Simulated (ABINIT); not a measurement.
Related calculations, starting from GaN (F-43m).

```xyz
2
Lattice="0.0000 2.2535 2.2535 2.2535 0.0000 2.2535 2.2535 2.2535 0.0000" Properties=species:S:1:pos:R:3 pbc="T T T"
Ga    0.0000    0.0000    0.0000
N     3.3803    3.3803    3.3803
```

The cell and positions are those that the Materials Project relaxed with its own functionals (PBE, PBE+U or r2SCAN), kept fixed. This is not the form that GaN usually takes at ambient conditions.

Binding of the lowest exciton below the direct gap on several meshes. The term is the screened Coulomb energy of one cell of the mesh. Program: ABINIT 10.8.3.

```
     run  mesh cell's Coulomb term (eV)  binding (eV)
12×12×12                         0.1873         0.192
10×10×10                         0.2248         0.230
   6×6×6                         0.3747         0.377
```

**Question.** Fit the values against the mesh cell's Coulomb term by a straight line and predict the withheld run, 8×8×8 (mesh cell's Coulomb term = 0.281). How good is the prediction?

Least squares: the means are x = 0.2623 and y = 0.266 eV; Σ(x − x̄)(y − ȳ) = 0.01932 and Σ(x − x̄)² = 0.01966, so the slope is 0.9831.

binding: 0.009 +0.9831 x eV, with an r.m.s. residual of 0.000 eV. It predicts 0.285 eV; the run gave 0.286 eV, a miss of +0.001 eV, 1 % of the range of the series. The prediction is good.

The binding follows the mesh's own term while the mesh is too coarse to resolve the exciton, and levels off only beyond that, so no converged binding can be read from this line.

Limits: not at the basis limit; no spin-orbit coupling.

Measured cost of this study's runs, whether or not they are used above (ABINIT, PBE, GaN, 2 atoms, cutoff 45 Ha), all on 4 MPI ranks of Arm Neoverse V1, shared host:

| run | k-mesh | bands | empty bands | screening cutoff | wall time |
| --- | --- | --- | --- | --- | --- |
| SCF | 8×8×8 | – | – | – | 15 s |
| states at fixed density | 6×6×6 | 72 | – | – | 41 s |
| BSE | 6×6×6 | 14 | 1 | 3 Ha | 9.4 s |
| states at fixed density | 8×8×8 | 25 | – | – | 9.5 s |
| BSE | 8×8×8 | 14 | 1 | 3 Ha | 47 s |
| states at fixed density | 10×10×10 | 25 | – | – | 13 s |
| BSE | 10×10×10 | 14 | 1 | 3 Ha | 3.6 min |
| states at fixed density | 12×12×12 | 25 | – | – | 19 s |
| BSE | 12×12×12 | 14 | 1 | 3 Ha | 14 min |

Each time is that of one step. Some steps read the files of earlier runs, which need not all be listed here.

[Paths, hosts, dates, memory and timing lines, banners, echoed tables and standing remarks are left out of the program output.]

[Logs are printed without paths, hosts, clocks, repeated set-up lines and the standing remarks that a program may print on its own settings, such as how far it seeks lower states.]

[Runs of the session that timed out or met a known fault of the program may be left out.]

[Hosts, paths, dates, database ids (printed as entryN), source tags and the programs' standing remarks are cut or masked in the printed files.]

[G0W0 gaps are taken among the corrected bands and points alone; a level outside them can change the order at an edge.]

[Where the unnamed code stands beside ABINIT at settings called matched, ABINIT's density can come from a denser mesh and the files from another edition; pairs whose starting gaps differed by over 0.03 eV were left out, so agreement reads better than it is.]
